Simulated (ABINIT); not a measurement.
Related calculations, starting from WO3 (Pm-3m).

Symmetry: Pm-3m, No. 221, cubic system. Conventional cell: a = 3.806 Å, b = 3.806 Å, c = 3.806 Å, α = 90.00°, β = 90.00°, γ = 90.00°. W has 6 O at 1.90 Å nearest. Nearest to O lie 2 W at 1.90 Å. Farther neighbours and most contacts between anions are not listed.

```xyz
4
Lattice="3.8062 0.0000 0.0000 0.0000 3.8062 0.0000 0.0000 0.0000 3.8062" Properties=species:S:1:pos:R:3 pbc="T T T"
W     0.0000    0.0000    0.0000
O     0.0000    0.0000    1.9031
O     0.0000    1.9031    0.0000
O     1.9031    0.0000    0.0000
```

The cell and positions are those that the Materials Project relaxed with its own functionals (PBE, PBE+U or r2SCAN), kept fixed. Spin-orbit coupling is left out unless a run names it.

One G0W0 run on PBEsol (4×4×4 mesh, 205 bands, screening to 179.6 eV, Godby-Needs plasmon pole) corrected all points of the mesh. The rows give the lowest empty level at some of them and its correction, each set counted from its own valence top. Program: ABINIT 10.8.3.

```tsv
k point	PBEsol level (eV)	correction (eV)
(0.500, 0.000, 0.000)	0.6411	0.748
(0.250, 0.250, 0.000)	2.532	0.826
(0.500, 0.250, 0.000)	2.627	0.841
(0.250, 0.250, 0.250)	3.297	0.837
(0.500, 0.250, 0.250)	3.498	0.884
(0.500, 0.500, 0.000)	4.12	0.985
(0.500, 0.500, 0.500)	5.511	1.011
```

**Question.** Fit the values against the PBEsol level by a straight line and predict the withheld point, (0.500, 0.500, 0.250) (PBEsol level = 4.655). How good is the prediction?

Least squares: the means are x = 3.175 and y = 0.876 eV; Σ(x − x̄)(y − ȳ) = 0.7928 and Σ(x − x̄)² = 13.6, so the slope is 0.05829.

correction: 0.691 +0.0583 x eV, with an r.m.s. residual of 0.029 eV. It predicts 0.962 eV; the run gave 0.982 eV, a miss of +0.020 eV, 8 % of the range of the series. The prediction is good.

A rigid shift has slope zero. Here the lowest empty band is stretched by 5.8 %, and over these points the correction spans 0.26 eV.

Limits: not at the basis limit; no spin-orbit coupling; coarse k mesh.

Measured cost of this study's runs, whether or not they are used above (ABINIT, PBEsol, WO3, 4 atoms, cutoff 36 Ha), all on 4 MPI ranks of Arm Neoverse V1, shared host:

| run | k-mesh | bands | screening cutoff | frequencies | wall time |
| --- | --- | --- | --- | --- | --- |
| SCF | 6×6×6 | – | – | – | 21 s |
| states at fixed density | 4×4×4 | 213 | – | – | 2.2 min |
| screening | 4×4×4 | 205 | 6.6 Ha | plasmon pole | 2.2 min |
| G0W0 self-energy | 4×4×4 | 205 | 6.6 Ha | plasmon pole | 15 min |

Each time is that of one step. Some steps read the files of earlier runs, which need not all be listed here.

[Paths, hosts, dates, memory and timing lines, banners, echoed tables and standing remarks are left out of the program output.]

[Logs are printed without paths, hosts, clocks, repeated set-up lines and the standing remarks that a program may print on its own settings, such as how far it seeks lower states.]

[Runs of the session that timed out or met a known fault of the program may be left out.]

[Hosts, paths, dates, database ids (printed as entryN), source tags and the programs' standing remarks are cut or masked in the printed files.]

[G0W0 gaps are taken among the corrected bands and points alone; a level outside them can change the order at an edge.]

[Where the unnamed code stands beside ABINIT at settings called matched, ABINIT's density can come from a denser mesh and the files from another edition; pairs whose starting gaps differed by over 0.03 eV were left out, so agreement reads better than it is.]
